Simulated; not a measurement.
# MgO (Fm-3m): V_Mg, q = −1, part 2 of 3

One charge state (−1) of a vacancy in MgO (Fm-3m), run in a cell of 54 host atoms with 1 Mg taken out.

Plane-wave PAW DFT, r2SCAN; relaxation and single points of a defect supercell at fixed charge in a uniform background.

So far: The starting structure; Relaxing the atoms, r2SCAN.

**3. Single point**

Level of this step: plane-wave PAW DFT, r2SCAN; single point of a charged defect supercell on the structure relaxed with r2SCAN; PAW set soft_1.

Defect states can disperse in a cell of this size, so the energy is taken again at a 2×2×2 shifted mesh, on the relaxed structure. This run also reports how far each state near the gap is spread, and the spin density at the nuclei.

The sampling is now a 2×2×2 shifted mesh.

File qm1_M1.point/input.yaml:

```yaml
crystal:
  checkpoint: "../qm1_M1.relax.run"
  host: checkpoint
total_charge: -1
basis:
  ecutwfc: 500
  xc_grid: 2
hamiltonian:
  xc: r2scan
  pseudopotentials: { kind: paw, paw: { folder: soft_1 } }
kpoints:
  mp_grid: { grid: [2, 2, 2], shift: [0.5, 0.5, 0.5] }
magnetization:
  spin_polarized: true
  initial_magnetization: 1
  spin_locking: { lock_magnetization: hard }
scf:
  occupations: { method: fermi_dirac, width: 0.01 }
  max_iter: 80
output:
  forces: true
  eigenvalues: true
  charged_corrections:
    epsilon: 3.24
    static_epsilon: 10.37
    defect_position: [0.666667, 0.666667, 0.333333]
  eigenstates: { localisation: true }
  populations: true
  efg: {}
  band_densities: [{ bands: [v1, v1] }, { bands: [c1, c1] }]
  write_density: true
  write_potential: true
  volumetric_format: npy
  elf: true
checkpoint:
  read: "../qm1_M1.relax.run"
  write: "../qm1_M1.point.run"
  compress: false
  write_wavefunctions: false
  write_every: 100000
```

Command:

```sh
$ dft run input.yaml --threads 4 --pin off --max-ram 15073MiB --backend cpu --events-out ev --progress --plain --runs-dir out
```

Numbers of over 12 decimals in the logs are rounded to 6 here.

Log:

```text
[...]
crystal.checkpoint: the structure is that of <dir>, a `relax` run, at its step 7: its result, under r2scan at a charge of -1 e; 53 atoms read, 0 with a starting moment; crystal.structure_sha256 for this input is
[...]
Crystal: 53 atoms, lattice volume = 502.776 Å³
Basis set: ecut = 500 eV, 12675 PW (Γ), exchange–correlation on 144×144×144 points (8 copies of the dense FFT grid, shifted against one another)
Bands: 265, of which v1, the nominal top of the filled ones, is band 212 counted from 1 (211 counted from 0)
Symmetry: 1 space group operations
[...]
k-points: 4 of 8 (time reversal used)
[...]
Stability of the state it starts from, as read at its close in the collinear treatment: not read, because the mixer in use, unlike msr1, does not test its closes by its own steps (another_mixer); its run was given moments
Starting moments: Σ|m| = 1 μB on 53 of 53 sites; this step starts from the density that it was given
[...]
SCF iter   1: F=—  HF=-65511.748044 eV  |F-HF|=—  |Δ(HF+E_count)|=         —  Δρ=4.44e-3 (↑1.06e-3 ↓4.44e-3)  dr2=8.72e-2  dr2_τ=1.40e-3  dr2_m=2.21e-2  M=1.000 μB ∫|m|=1.153 μB  β_m=1.20  ethr=2.05e-5  ⟨swp⟩=5.8  Hψ=12683  notcnv=0
[...]
spin=Collinear: Kerker preconditioning applied to the charge; magnetization (m = ρ↑ − ρ↓) channel mixes plain (no charge-response kernel on spin).
SCF iter   2: F=—  HF=-65511.752024 eV  |F-HF|=—  |Δ(HF+E_count)|=   3.98e-3  Δρ=2.80e-3 (↑1.66e-3 ↓2.80e-3)  dr2=9.02e-2  dr2_τ=3.37e-4  dr2_m=2.00e-3  M=1.000 μB ∫|m|=1.148 μB  β_m=1.20  ethr=2.05e-5  ⟨swp⟩=2.9  Hψ=3333  notcnv=0  κ⁻¹=1.0e0(r=1)
[...]
SCF iter  18: F=-65511.749448 eV  HF=-65511.749448 eV  |F-HF|=1.08e-9  |Δ(HF+E_count)|=   2.42e-9  Δρ=6.00e-7 (↑2.87e-7 ↓6.00e-7)  dr2=3.32e-9  dr2_τ=5.58e-11  dr2_m=3.00e-10  M=1.000 μB ∫|m|=1.139 μB  ethr=2.42e-12  ⟨swp⟩=6.5  Hψ=9342  notcnv=0
SCF 1 converged in 18 iterations: F = -65511.749448 eV  dr2 = 3.32e-9
[...]
this state was not tested for a lower state beside it, because the mixer in use, unlike msr1, does not test its closes by its own steps (another_mixer; see scf.mixing.algorithm and scf.lower_state_search)
SCF converged after 18 iterations
Magnetization: 1.0000 μB (212.0000 up, 211.0000 down)
Absolute magnetization: 1.1373 μB (∫|ρ↑−ρ↓|, with the PAW one-centre terms)
[...]
Per-site moments (μB) at R_I (Å): [(0.000432733, 0.819539), (0.033606, 0.866320), (-0.000265231, 0.866009), [... 50 left out ...]
Free energy (F): -65511.749448 eV
[...]
Internal energy: -65511.743866 eV  (E = F + TS)
E sigma→0 (E₀):  -65511.746657 eV
Entropy (-TS):   -0.005582 eV (-0.105 meV/atom)
Fermi energy:    7.414967 (↑ 10.380583, ↓ 7.414967) eV
[...]
--- Forces (eV/Å), atoms counted from 1 ---
  atom   1  Mg     0.07516276    -0.05442659     0.10215074
  atom   2  O      0.00906487    -0.04212295     0.00893130
  [... 6 atoms left out ...]
  atom   9  Mg    -0.01856064     0.08082556    -0.01791381
  [... 18 atoms left out ...]
  atom  28  O      0.07759441    -0.02681578     0.11977648
  [... 3 atoms left out ...]
  atom  32  O     -0.01576669     0.05461251    -0.01837837
  [... 1 atom left out ...]
  atom  34  O     -0.12112867     0.02211611    -0.07580893
  [... 4 atoms left out ...]
  atom  39  Mg     0.08920560    -0.00847635     0.08913129
  [... 4 atoms left out ...]
  atom  44  O      0.12487950    -0.02088659     0.07638124
  atom  45  Mg    -0.08528885     0.00729551    -0.09424433
  atom  46  O      0.01525332    -0.05774853     0.02023354
  atom  47  Mg    -0.01636175     0.07786231    -0.02462118
  [... 2 atoms left out ...]
  atom  50  O     -0.07487550     0.02392136    -0.12044350
  [... 3 atoms left out ...]
  max |Σ_I F_I| component: 7.80e-3 eV/Å
--- PAW observables at the nuclei: V_zz in 10²¹ V/m², potentials from the cell's mean, atoms counted from 1 ---
  [... 16 lines on atoms farther from the defect left out ...]
  atom   9  Mg V_zz =    -0.385433   η = 0.0291   by run symmetry: allowed
            electrostatic potential = -1105.165783 V   contact ρ = 7811.531581 e/Å³   contact ρ_s (e/Å³): all electrons -0.035322, valence -0.034558
  [... 36 lines on atoms farther from the defect left out ...]
  atom  28  O  V_zz =    -0.772710   η = 0.8194   by run symmetry: allowed
[...]
atom  32  O  V_zz =    +1.555132   η = 0.3772   by run symmetry: allowed
[...]
atom  34  O  V_zz =    -0.761471   η = 0.7241   by run symmetry: allowed
[...]
atom  39  Mg V_zz =    -0.430252   η = 0.0888   by run symmetry: allowed
[...]
atom  44  O  V_zz =    -0.763040   η = 0.6782   by run symmetry: allowed
[...]
atom  45  Mg V_zz =    -0.430860   η = 0.0873   by run symmetry: allowed
[...]
atom  46  O  V_zz =    +1.500067   η = 0.3912   by run symmetry: allowed
[...]
atom  47  Mg V_zz =    -0.387195   η = 0.0133   by run symmetry: allowed
[...]
atom  50  O  V_zz =    -0.757883   η = 0.7035   by run symmetry: allowed
[...]
--- Charged-cell corrections in eV (Makov–Payne, q = -1.000 e, ε = 3.240 of the electrons, 10.370 with the ions) ---
[...]
E_corr1          = +0.807157  (monopole, q²α_M/2εL)
  F Makov-Payne    = n/a  (the rows are of the electrons' constant alone; dft place-levels tells what screens the charge)
[...]
--- Band table (eV; the first three rows and the last of 8) ---
[...]
[... further k-points left out ...]
--- Löwdin populations: 53 sites ---
  site symbol       q [e]    m [muB]
     0     Mg      8.4402    -0.0022
     1      O      7.4082     0.0363
  [... 6 atoms left out ...]
     8     Mg      8.4327    -0.0022
  [... 18 atoms left out ...]
    27      O      7.3773     0.1037
  [... 3 atoms left out ...]
    31      O      7.3557     0.1366
  [... 1 atom left out ...]
    33      O      7.3787     0.1016
  [... 4 atoms left out ...]
    38     Mg      8.4330    -0.0019
  [... 4 atoms left out ...]
    43      O      7.3796     0.1002
    44     Mg      8.4330    -0.0019
    45      O      7.3569     0.1348
    46     Mg      8.4326    -0.0022
  [... 2 atoms left out ...]
    49      O      7.3791     0.1010
  [... 3 atoms left out ...]
  spilling = 0.008584 (of n_electrons = 423.000000)
--- Band densities, each state counted as filled ---
  window                                       electrons  max residual (eV)  cut levels
  bands: [v1, v1]                    1.000000 + 1.000000             1.2e-7           0
  bands: [c1, c1]                    1.000000 + 1.000000             1.3e-4           0
```

The job ended after 4.1 min (4 threads of Arm Neoverse V1, shared host; peak memory 3.8 GiB; 16 min of CPU time).

The column dr2 measures how far the density is from self-consistency, as an energy; F and HF (Harris–Foulkes) agree once it is small.

Under r2SCAN at a 2×2×2 shifted mesh the largest force component on this structure is 0.12 eV/Å, so it isn't at rest in these settings.

From eigenstates.tsv, first k-point; energies on the run's zero. The participation number counts the atoms that a state is spread over, of 53; bands count from 0.

| spin | band | energy (eV) | occupation | participation | largest share on | share |
| --- | --- | --- | --- | --- | --- | --- |
| down | 205 | 6.935 | 1.00 | 25.1 | O36 | 0.06 |
| down | 206 | 6.939 | 1.00 | 24.2 | O22 | 0.09 |
| down | 207 | 7.066 | 1.00 | 15.1 | O46 | 0.10 |
| down | 208 | 7.357 | 1.00 | 9.5 | O44 | 0.16 |
| down | 209 | 7.386 | 0.95 | 9.5 | O46 | 0.20 |
| down | 210 | 7.419 | 0.39 | 16.6 | O34 | 0.11 |
| down | 211 | 7.452 | 0.02 | 14.9 | O32 | 0.15 |
| down | 212 | 13.513 | 0.00 | 52.6 | O6 | 0.02 |
| down | 213 | 15.437 | 0.00 | 51.9 | O8 | 0.02 |
| down | 214 | 16.112 | 0.00 | 47.8 | O6 | 0.04 |
| down | 215 | 16.182 | 0.00 | 46.4 | O10 | 0.03 |
| up | 206 | 6.867 | 1.00 | 23.9 | O22 | 0.09 |
| up | 207 | 6.924 | 1.00 | 21.7 | O44 | 0.08 |
| up | 208 | 7.054 | 1.00 | 12.5 | O46 | 0.17 |
| up | 209 | 7.095 | 1.00 | 11.0 | O44 | 0.14 |
| up | 210 | 7.251 | 1.00 | 26.7 | O46 | 0.06 |
| up | 211 | 7.267 | 1.00 | 25.9 | O44 | 0.07 |
| up | 212 | 13.493 | 0.00 | 52.6 | O6 | 0.02 |
| up | 213 | 15.418 | 0.00 | 52.0 | O8 | 0.02 |
| up | 214 | 16.093 | 0.00 | 48.3 | O6 | 0.04 |
| up | 215 | 16.164 | 0.00 | 46.7 | O10 | 0.03 |
| up | 216 | 16.165 | 0.00 | 46.5 | O22 | 0.04 |

Valence electrons by atom (Löwdin), nearest atoms first, with the excess over far atoms of the same element, which can also hold differences between inequivalent host sites (the log counts sites from 0):

| atom | distance from the centre (Å) | electrons | excess |
| --- | --- | --- | --- |
| O46 | 2.21 | 7.357 | -0.058 |
| O32 | 2.22 | 7.356 | -0.059 |
| O34 | 2.23 | 7.379 | -0.036 |
| O28 | 2.23 | 7.377 | -0.038 |
| O50 | 2.23 | 7.379 | -0.036 |
| O44 | 2.23 | 7.380 | -0.035 |
| Mg47 | 2.90 | 8.433 | -0.006 |
| Mg39 | 2.91 | 8.433 | -0.006 |

The largest moments in the atoms' spheres: O32 0.12, O46 0.12, O28 0.09, O34 0.09, O50 0.09, O44 0.09 μB.

Contact couplings A = (2/3) μ0 ge μB gN μN ρs / (2S h), for each element's most abundant magnetic isotope:

| atom | isotope | distance from the centre (Å) | contact spin density (e/Å³) | A (MHz) |
| --- | --- | --- | --- | --- |
| O32 | 17O | 2.22 | 0.126 | -11.3 |
| O46 | 17O | 2.21 | 0.124 | -11.1 |
| O28 | 17O | 2.23 | 0.0883 | -7.9 |
| O34 | 17O | 2.23 | 0.0861 | -7.7 |
| O50 | 17O | 2.23 | 0.0857 | -7.7 |
| O44 | 17O | 2.23 | 0.0848 | -7.6 |
| O24 | 17O | 4.70 | 0.0276 | -2.5 |
| O4 | 17O | 4.70 | 0.0267 | -2.4 |
| O42 | 17O | 4.70 | 0.0265 | -2.4 |
| O2 | 17O | 4.70 | 0.0265 | -2.4 |

Spin density in the ac plane at fractional y = 0.667, through the centre, with atoms of Mg within 0.45 Å of it.

Ten even steps from '_' (-8.50 × 1e-4 e/Å³) to '@' (6.62 × 1e-4 e/Å³), each cell a mean:
```
--==++========++++++++========++==--====------====
==++++++========++++++====++++++++++++++==========
==++++==============++++====++++====++++++++++++==
====================++++==================++++++==
============++======++++++============++====++++==
==========++++++====++++++++++++++==++++++==++++++
++========++++++==================++++++======++++
++++============--====--::--====--============++++
++++++============++==----------**++============++
++++++++++++==========--==++==::::========++++++==
====++++++++++--------====**##--__..::::--==++++==
==========++++--::--======++**--__..----::::==++==
====++====++====----++##++====--..::**%%==::--====
==++++++==++++==----==****==--::..::++@@##--::====
==++++======++======::::--::::::::::::==++--::====
--==++======++==--**::______..::::::::....__..==**
--==++======++++==++==....::::::::::::::......::++
==++++====++++========::==####--..::::--==++==----
--==++++==++++========::--**@@++....----==**##++--
::==++++==============--..--++++....--++==++++++--
--==++++++==========++++--::::::____==##**======--
--==++++++++++++====++++++==----::..--****========
==========++++++++++============**==----==----++++
--============++++++==================--::::--==++
```
Columns run along a (8.9 Å), rows up along c (8.9 Å). Atoms in or near the plane, at fractional coordinates: Mg at (0.99, 0.01), Mg at (0.99, 0.33), Mg at (0.00, 0.67), Mg at (0.33, 0.00), Mg at (0.34, 0.33), Mg at (0.34, 0.66), Mg at (0.67, 0.01), Mg at (0.67, 0.66).

Valence density in the ac plane at fractional y = 0.667, through the centre, with atoms of Mg within 0.45 Å of it. It is the smooth field of the valence electrons, not physical close to the nuclei.

Ten steps, logarithmic in the rise over the least value, from '_' (0 e/Å³) to '@' (25 e/Å³), each cell a mean:
```
%%##::______..++%%%%==..______::##%%**..______::**
==--..________..==++--..________::==--..________..
__________________....______________________..____
__________________________________________________
__________________________________________________
..__________..::..____..____..::..____________::--
**::________::****==________..**##==..______..++##
@@##..______::##@@%%--______..##@@%%==______..++@@
@@%%--______..++@@@@++..______==%%@@**..______::**
++++::________..==**==..______..==**++..________..
__..______________....____________....______..____
__________________________________________________
__________________________________________________
..__________..::::..________________________..::::
**::________--####++..______________________..++##
@@**..______::##@@%%--______________________..**@@
@@##::________==%%@@++..______________________::##
++==..________..--++--..________________________::
....______________....____________________________
__________________________________________________
__________________________________________________
..__________..::::__________..----..________..----
##::________--####==________..**%%**::______..**%%
@@**..______--%%@@%%::______..**@@@@**..____..**@@
```
Columns run along a (8.9 Å), rows up along c (8.9 Å). Atoms in or near the plane, at fractional coordinates: Mg at (0.99, 0.01), Mg at (0.99, 0.33), Mg at (0.00, 0.67), Mg at (0.33, 0.00), Mg at (0.34, 0.33), Mg at (0.34, 0.66), Mg at (0.67, 0.01), Mg at (0.67, 0.66).

ELF of down spins in the ac plane at fractional y = 0.667, through the centre, with atoms of Mg within 0.45 Å of it. It is the smooth field of the valence electrons, not physical close to the nuclei.

Ten even steps from '0' (0.01) to '9' (0.33), each cell a mean:
```
7931321777812314879213228
6621574158513761266126622
1101487311113794111026862
2342246422432364223423553
1486312113774111125852111
1278511221586113214883134
8324414995144129961352189
4821214848412129476121176
6951321766912216769213228
6831574159712541588226632
1111487311101563111026862
2342256322221243112323553
1487311113652111114652111
1278511431464100002662133
8224414986122100001231299
5811213847501100000011185
6931221676911110000011138
7721574148612541000014423
1111488311112663100013652
2332256422432353112211442
1476311113774111113531011
2268502421586115412662145
8324416985144129882242298
4811215838412119457121185
```
Columns run along a (8.9 Å), rows up along c (8.9 Å). Atoms in or near the plane, at fractional coordinates: Mg at (0.99, 0.01), Mg at (0.99, 0.33), Mg at (0.00, 0.67), Mg at (0.33, 0.00), Mg at (0.34, 0.33), Mg at (0.34, 0.66), Mg at (0.67, 0.01), Mg at (0.67, 0.66).

(Continued in part 3 of 3.)

[Logs are printed without paths, hosts, clocks, repeated set-up lines and the standing remarks that a program may print on its own settings, such as how far it seeks lower states.]

[Hosts, paths, dates, database ids (printed as entryN), source tags and the programs' standing remarks are cut or masked in the printed files.]

[A defect's name tells the site on which it was built; relaxed atoms can leave that site.]

[For some hosts the program warned that the k-mesh of the response run may be too coarse for force constants and the static dielectric constant; such warnings are not shown here.]
